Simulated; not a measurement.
**From PBE to G0W0: BiOCl (P4/nmm)**

Aim: the quasiparticle gap of BiOCl (P4/nmm), starting from PBE.

Method: PBE, then G0W0 on it, plane waves, PAW.

**The experiments to reproduce.**

- Gap 3.36 eV: optical gap from Kubelka-Munk/Tauc analysis; UV-vis diffuse reflectance; powder (solvothermal hierarchical microspheres made without additive) (“Hydrothermal Crystallization of Bismuth Oxychlorides (BiOCl) Using Different Shape Control Reagents”, 2021, pmc:8123882).

- Gap 3.44 eV: optical gap from Tauc plot; UV-vis diffuse reflectance; powder (hydrothermal powder) (“Synergistic Piezo-Photocatalysis of BiOCl/NaNbO3 Heterojunction Piezoelectric Composite for High-Efficient Organic Pollutant Degradation”, 2022, pmc:8839476).

## (1) Set-up

It takes space group P4/nmm (No. 129, tetragonal). Conventional cell: a = 3.886 Å, b = 3.886 Å, c = 7.349 Å, α = 90.00°, β = 90.00°, γ = 90.00°. Bi has 4 O at 2.31 Å and 4 Cl at 3.06 Å nearest. Cl has 4 Bi at 3.06 Å nearest. Nearest to O lie 4 Bi at 2.31 Å. Farther neighbours and most contacts between anions are not listed.

As a file:

```cif
data_structure
_symmetry_space_group_name_H-M 'P 1'
_symmetry_Int_Tables_number 1
_cell_length_a 3.8855
_cell_length_b 3.8855
_cell_length_c 7.3489
_cell_angle_alpha 90.000
_cell_angle_beta 90.000
_cell_angle_gamma 90.000
_cell_volume 110.95
loop_
_atom_site_label
_atom_site_type_symbol
_atom_site_fract_x
_atom_site_fract_y
_atom_site_fract_z
_atom_site_occupancy
Bi1 Bi 0.50000 0.00000 0.32904 1
Bi2 Bi 0.00000 0.50000 0.67096 1
Cl3 Cl 0.00000 0.50000 0.14720 1
Cl4 Cl 0.50000 0.00000 0.85280 1
O5 O 0.00000 0.00000 0.50000 1
O6 O 0.50000 0.50000 0.50000 1
```

The cell and positions come from the Crystallography Open Database and are kept as given unless a step says otherwise. Spin-orbit coupling is left out unless a step names it. The default PAW set here is soft_2. Its files were made with PBE.

## (2) The PBE band structure

Levels along a band path and on the mesh show where this functional puts the band edges.

This step: DFT, PBE, plane waves, PAW.

The input, input.yaml:

```yaml
crystal:
  lattice:
    - [3.88551, 0.0, 0.0]
    - [0.0, 3.88551, 0.0]
    - [0.0, 0.0, 7.3489]
  atoms:
    - { symbol: Bi, position: [0.5, 0.0, 0.32904] }
    - { symbol: Bi, position: [0.0, 0.5, 0.67096] }
    - { symbol: Cl, position: [0.0, 0.5, 0.1472] }
    - { symbol: Cl, position: [0.5, 0.0, 0.8528] }
    - { symbol: O, position: [0.0, 0.0, 0.5] }
    - { symbol: O, position: [0.5, 0.5, 0.5] }
kpoints:
  mp_grid: { grid: [6, 6, 4] }
  band_path:
    path:
      - [[0.0, 0.0, 0.0], [0.0, 0.5, 0.0], [0.5, 0.5, 0.0], [0.0, 0.0, 0.0], [0.0, 0.0, 0.5], [0.0, 0.5, 0.5], [0.5, 0.5, 0.5], [0.0, 0.0, 0.5]]
      - [[0.0, 0.5, 0.0], [0.0, 0.5, 0.5]]
      - [[0.5, 0.5, 0.0], [0.5, 0.5, 0.5]]
    npoints: 10
hamiltonian:
  xc: pbe
scf:
  occupations: { method: fermi_dirac, width: 0.02 }
  n_extra_bands: 6
output:
  forces: true
  stress: true
  eigenvalues: true
  write_density: true
  write_potential: true
  elf: true
  volumetric_format: npy
```

The run is started by

```
> dft run input.yaml --threads 3 --pin off --max-ram 64512MiB --backend cuda --events-out ev --progress --plain --runs-dir out --devices 1 --max-vram 24GiB  # rebuilt from the run's record
```

Numbers of over 12 decimals in the logs are rounded to 6 here.

The log of the run:

```text
scf.n_extra_bands = 6 over 28 filled bands (N_el = 56.0): the run solves 34 bands
GPUs: using 1 of 1 available (devices: 1).
Engine: dft, x86_64-unknown-linux-gnu
Pseudopotentials: kind: paw
Pseudopotential: Bi, paw, valence charge 15, recommended cutoff 420 eV (normal), Bi.paw
Pseudopotential: Cl, paw, valence charge 7, recommended cutoff 420 eV (normal), Cl.paw
Pseudopotential: O, paw, valence charge 6, recommended cutoff 420 eV (normal), O.paw
Functional definition: PBE
  parameter kappa = 0.804
  parameter beta = 0.066725
  exchange = pbe_x(kappa = kappa, mu = beta*pi^2/3)
  correlation = pbe_c(beta = beta)
device memory: the entry about to start is reckoned to put 1.6 GiB on a device that reports 73.0 GiB free (of which the cap on the GPU budget leaves the run 24.0 GiB)
GPU FFT provider: cuFFT
GPU libraries: cuBLAS 13.8.1, cuFFT 12.4.0, cuSOLVER 12.3.2
Crystal: 6 atoms, lattice volume = 110.948 Å³
Basis set: ecut = 420 eV, 2177 PW (Γ), exchange–correlation on 54×54×100 points (8 copies of the dense FFT grid, shifted against one another)
Bands: 34, of which v1, the nominal top of the filled ones, is band 28 counted from 1 (27 counted from 0)
Symmetry: 16 space group operations
Space group: P4/nmm (ITA 129), of the structure as read, at distance tolerance 4.8e-5 Å
k-points: 30 of 144
Non-local potential: Bi, projectors of the file, l = 0: 2, l = 1: 2, l = 2: 2, l = 3: 2
Non-local potential: Cl, projectors of the file, l = 0: 2, l = 1: 2, l = 2: 2
Non-local potential: O, projectors of the file, l = 0: 2, l = 1: 2, l = 2: 1
PAW form: soft (Blöchl's): semilocal exchange-correlation on the pseudo side does not see the compensation charge
PAW one-centre angular grid: Bi, 590 points (default); XC on 64 Gauss nodes
PAW one-centre angular grid: Cl, 110 points (default); XC on 64 Gauss nodes
PAW one-centre angular grid: O, 110 points (default); XC on 64 Gauss nodes
Initial density: superposition of atomic densities (neutral atoms: chi_scale 0, normalization atom), corrected by the library's trained network
Initial wavefunctions: pseudopotential atomic-orbital guess
GPU buffer pool allocated for 36450 grid points (all kernels)
GPU transforms: local potential and band sums: pruned to the plane-wave sphere, on 25×25×50
Functional: x = pbe(κ = 0.804, μ = 0.219515), c = pbe(β = 0.066725)
SCF iter   1: F=—  HF=-28089.403365 eV  |F-HF|=—  |Δ(HF+E_count)|=         —  Δρ=1.37e-3  dr2=1.27e-3  ethr=1.77e-3  ⟨swp⟩=8.3  Hψ=4560  notcnv=0
preconditioner: auto → Resta (q_TF=auto, 2.434 Å⁻¹)  ε∞=3.5  [insulator: Δε(μ)=2.677 eV  Ē_g=16.754 eV  σ=0.020 eV  W_gap=1.00  n_scr=28 (ndim 8)  ℏωp=26.4 eV  f_vac=0.006  D(μ)=0.00/eV (n_scr^D=0)  ε∞_Penn≈3.5]
SCF iter   2: F=—  HF=-28089.405721 eV  |F-HF|=—  |Δ(HF+E_count)|=   2.36e-3  Δρ=7.62e-4  dr2=5.38e-4  ethr=2.26e-6  ⟨swp⟩=2.9  Hψ=2480  notcnv=0
SCF iter   3: F=—  HF=-28089.406129 eV  |F-HF|=—  |Δ(HF+E_count)|=   4.09e-4  Δρ=1.78e-4  dr2=4.87e-5  ethr=9.61e-7  ⟨swp⟩=2.0  Hψ=1460  notcnv=0
SCF iter   4: F=—  HF=-28089.406070 eV  |F-HF|=—  |Δ(HF+E_count)|=   5.90e-5  Δρ=6.90e-5  dr2=5.14e-6  ethr=8.70e-8  ⟨swp⟩=2.9  Hψ=1821  notcnv=0
iter 5 did not close the SCF: its close was put off for the readings that it lacked (scf_convergence_deferred on its scf_iter line)
SCF iter   5: F=-28089.406071 eV  HF=-28089.406071 eV  |F-HF|=5.32e-8  |Δ(HF+E_count)|=   1.04e-6  Δρ=9.28e-6  dr2=9.20e-8  ethr=9.19e-9  ⟨swp⟩=3.0  Hψ=1878  notcnv=0
SCF iter   6: F=-28089.406071 eV  HF=-28089.406071 eV  |F-HF|=3.88e-9  |Δ(HF+E_count)|=   6.63e-8  Δρ=2.66e-6  dr2=7.51e-9  ethr=1.64e-10  ⟨swp⟩=10.6  Hψ=7729  notcnv=0
SCF 1 converged in 6 iterations: F = -28089.406071 eV  dr2 = 7.51e-9
  greatest PAW one-centre occupation: 0.991 electrons in one spin orbital (limit 2), on the Bi atom at site 0 (counted from 0), in its partial waves of l = 2
device memory: the entry about to start is reckoned to put 3.9 GiB on a device that reports 72.3 GiB free (of which the cap on the GPU budget leaves the run 24.0 GiB)
NSCF: frozen V_eff on 93 k-points, pencils in batches of 32, up to order 152
SCF converged after 6 iterations
Free energy (F): -28089.406071 eV
Harris-Foulkes:  -28089.406071 eV  (|F-HF|=3.88e-9)
Internal energy: -28089.406071 eV  (E = F + TS)
E sigma→0 (E₀):  -28089.406071 eV
Fermi energy:    9.254874 eV
--- Per-component energies (eV) ---
  E_band       = -195.380237
  E_kinetic    = 1276.468423
  E_local      = -4726.423545  (includes V_loc(G=0)·N_el)
  E_nonlocal   = 1282.346769
  E_hartree    = 1667.594982
  E_xc         = -667.860629
  E_vxc        = -724.924506  (∫ρ·V_xc dr)
  E_paw        = -22960.643087  (= ΣΔE_a)
  E_vpaw       = -638.041972  (= ΣTr[D̂ρ^β])
  E_aug_tail   = 0.004286  (compensation charges beyond the density's cutoff)
  E_ewald      = -3960.893269
  E_smearing   = -0.000000  (= −TS)
  E_closure    = -0.000000  (closes the sum)
  Σ components = -28089.406071   (vs F -28089.406071, Δ=0.00e0)
--- Forces (eV/Å), atoms counted from 1 ---
  atom   1  Bi     0.00000000     0.00000000    -0.33742630
  atom   2  Bi     0.00000000     0.00000000     0.33742630
  atom   3  Cl     0.00000000     0.00000000    -0.02372607
  atom   4  Cl     0.00000000     0.00000000     0.02372607
  atom   5  O      0.00000000     0.00000000     0.00000000
  atom   6  O      0.00000000     0.00000000    -0.00000000
  max |Σ_I F_I| component: 8.33e-17 eV/Å
--- Stress (GPa, compression-positive) ---
        4.243166       0.000000       0.000000
        0.000000       4.243166       0.000000
        0.000000       0.000000       4.012269
  P = ⅓ Tr σ = 4.1662 GPa (41.662 kbar)
--- Band table (eV; the first three rows and the last of 30) ---
  k-point 0: bands = [... 24 lower, 6.8654, 6.8654, 6.9527, 7.1883, 11.0672, 11.7670, 13.3115, 13.3115, ... 2 higher]
  k-point 1: bands = [... 24 lower, 7.0014, 7.0014, 7.1942, 7.4112, 10.8104, 11.3919, 13.3204, 13.3204, ... 2 higher]
  k-point 2: bands = [... 24 lower, 7.1233, 7.1233, 7.5298, 7.5539, 10.5745, 10.9884, 13.3304, 13.3304, ... 2 higher]
  k-point 29: bands = [... 24 lower, 6.5158, 6.5158, 7.2818, 7.2818, 12.4539, 12.4539, 14.0454, 14.0454, ... 2 higher]
```

The job ended after 3 s (1 × NVIDIA H100 80GB HBM3 (shared by 3 runs) with 3 threads of AMD EPYC 7R13 (Zen 3), shared host; peak memory 1.1 GiB; 3.4 s of CPU time).

Numbers from this step:

```yaml
pressure: 4.166 GPa
filled_bands: 28
gap: 2.631 eV
valence_top_at: k = (0.000, 0.400, 0.500)
conduction_bottom_at: Z
least_direct_gap: 3.021 eV
```

Over mesh and path the gap is 2.631 eV, from k = (0.000, 0.400, 0.500) to k = (0.000, 0.000, 0.500). The least direct gap found is 3.021 eV, at k = (0.000, 0.000, 0.500). On the 6×6×4 mesh alone the same run gives 2.680 eV, so that mesh misses an edge of PBE: 2.680 − 2.631 = +0.049 eV. The pressure in this cell is 4 GPa; the cell is kept.

Electronic bands along the path, in eV, zero at the top of the highest nominally filled band:

```
    point  band 25  band 26  band 27  band 28  band 29  band 30  band 31  band 32
        Γ    -1.08    -1.08    -0.99    -0.75     3.12     3.82     5.37     5.37
  halfway    -1.07    -0.57    -0.37    -0.32     4.37     4.73     4.85     5.07
        X    -0.94    -0.94    -0.09    -0.09     4.63     4.63     5.26     5.26
  halfway    -1.07    -1.07    -0.71    -0.71     4.59     4.59     5.47     5.47
        M    -0.74    -0.74    -0.66    -0.66     4.13     4.13     5.89     5.89
  halfway    -0.86    -0.67    -0.53    -0.39     3.99     5.09     5.24     5.55
        Γ    -1.08    -1.08    -0.99    -0.75     3.12     3.82     5.37     5.37
  halfway    -0.94    -0.94    -0.75    -0.53     2.87     3.45     5.38     5.38
        Z    -0.82    -0.82    -0.41    -0.39     2.63     3.05     5.39     5.39
  halfway    -0.87    -0.84    -0.59    -0.16     4.09     4.39     5.21     5.32
        R    -0.73    -0.73    -0.09    -0.09     4.43     4.43     5.34     5.34
  halfway    -0.95    -0.95    -0.68    -0.68     4.12     4.12     5.83     5.83
        A    -1.43    -1.43    -0.66    -0.66     4.51     4.51     6.10     6.10
  halfway    -0.93    -0.81    -0.62    -0.36     3.51     4.88     5.36     5.58
        Z    -0.82    -0.82    -0.41    -0.39     2.63     3.05     5.39     5.39
jump to X    -0.94    -0.94    -0.09    -0.09     4.63     4.63     5.26     5.26
  halfway    -0.82    -0.82    -0.09    -0.09     4.53     4.53     5.30     5.30
        R    -0.73    -0.73    -0.09    -0.09     4.43     4.43     5.34     5.34
jump to M    -0.74    -0.74    -0.66    -0.66     4.13     4.13     5.89     5.89
  halfway    -1.05    -1.05    -0.66    -0.66     4.32     4.32     6.00     6.00
        A    -1.43    -1.43    -0.66    -0.66     4.51     4.51     6.10     6.10
```

Electrostatic potential energy in the ac plane at fractional y = 0.000, with atoms of Bi and Cl and O within 0.2 Å of it. With pseudopotentials it is smooth inside the atoms' cores, unlike the true potential.

Values in eV, 24 rows by 14 columns, each cell a mean:
```
 14  14  14  13  11   5  -2  -5  -1   7  12  14  14  14
 14  14  14  12   5 -13 -26 -31 -24  -7   8  12  14  14
 14  14  13   9  -5 -30 -42 -45 -40 -23   1  11  13  14
 13  13  12   9  -7 -33 -44 -47 -42 -25  -1  10  13  13
 13  13  12  10   0 -22 -35 -39 -33 -15   4  11  13  13
 12  12  12  11   8  -2 -13 -17 -10   2   9  12  12  12
 12  12  12  12  12  10   8   6   8  11  12  12  12  12
 12  12  12  13  13  13  12  12  12  13  13  13  12  12
 11  12  12  13  13  13  13  13  13  13  13  13  12  12
 -6   1  10  12  13  12  12  12  12  12  13  12   8  -1
-31 -23  -1  11  12  11  10  10  10  11  12  10  -9 -26
-48 -36 -12   8   9   7   5   4   5   8  10   5 -21 -39
-40 -30  -8   7   5  -1  -6  -8  -5   1   6   6 -16 -33
-15  -7   5   4  -5 -23 -40 -47 -37 -16  -1   6   2 -10
  8   9   7   0 -18 -52 -68 -70 -67 -40 -11   3   8   9
 11  10   6  -3 -29 -66 -72 -72 -72 -57 -20   0   8  11
 11  10   7  -2 -26 -62 -71 -72 -71 -52 -17   1   8  11
 12  11   8   2 -12 -39 -59 -64 -56 -29  -7   4   9  11
 12  12  10   7   0 -10 -20 -25 -18  -6   3   8  11  12
 13  13  12  10   7   4   1   0   2   5   8  11  12  13
 14  14  13  12  11  10   9   9   9  10  11  12  13  14
 14  14  14  13  13  12  12  12  12  12  13  14  14  14
 14  14  14  14  14  13  13  13  13  13  14  14  14  14
 14  14  14  14  13  12  11  11  11  13  14  14  14  14
```
Columns run along a (3.9 Å; values clipped at the 3rd and 97th percentile), rows up along c (7.3 Å). Atoms in or near the plane, at fractional coordinates: Bi at (0.50, 0.33), Cl at (0.50, 0.85), O at (0.00, 0.50).

Valence density in the ac plane at fractional y = 0.000, with atoms of Bi and Cl and O within 0.2 Å of it. It is the smooth field of the valence electrons, not physical close to the nuclei.

Ten steps, logarithmic in the rise over the least value, from '_' (0.0 e/Å³) to '@' (7.7 e/Å³), each cell a mean:
```
______::--==++++++==--..____
____..--==********++==::..__
____::--++****==****++--..__
__..::==++**++::****++--..__
__..::--++**********==--..__
____..::==++******++--::..__
........::--======--::......
::........::::::::..........
----::..................::--
**++==::..________....--==**
%%%%**--::..........::==**%%
@@@@##==--::::::::::--++##@@
@@%%**==----======----++##@@
##**++====**######++====++**
====--==**%%@@@@%%##++======
::::::==**%%@@@@@@%%**--::::
....::==**%%@@@@@@%%++--::..
__....--++##%%%%%%**==::..__
____..::--++******==--::..__
______..::--------::::..____
________......::....________
____________......__________
__________..........________
______....::------::..______
```
Columns run along a (3.9 Å), rows up along c (7.3 Å). Atoms in or near the plane, at fractional coordinates: Bi at (0.50, 0.33), Cl at (0.50, 0.85), O at (0.00, 0.50).

(Continued in part 2 of 3.)

[Paths, hosts, dates, memory and timing lines, banners, echoed tables and standing remarks are left out of the program output.]

[Logs are printed without paths, hosts, clocks, repeated set-up lines and the standing remarks that a program may print on its own settings, such as how far it seeks lower states.]

[Runs of the session that timed out or met a known fault of the program may be left out.]

[Cells called generated may have been cut or substituted from an entry of the Crystallography Open Database or the Materials Project.]

[Hosts, paths, dates, database ids (printed as entryN), source tags and the programs' standing remarks are cut or masked in the printed files.]

[Where an RPA ε∞ is given, it is that of the G0W0 mesh and is not shown converged in it. Names of k-points follow the symmetry that the program found, which can be lower than the space group named. Band edges on a path are those of the sampled points; other points can move an edge, and change direct to indirect where valleys lie close.]

[Hybrid gaps are those of their k-mesh and are not shown converged in it.]
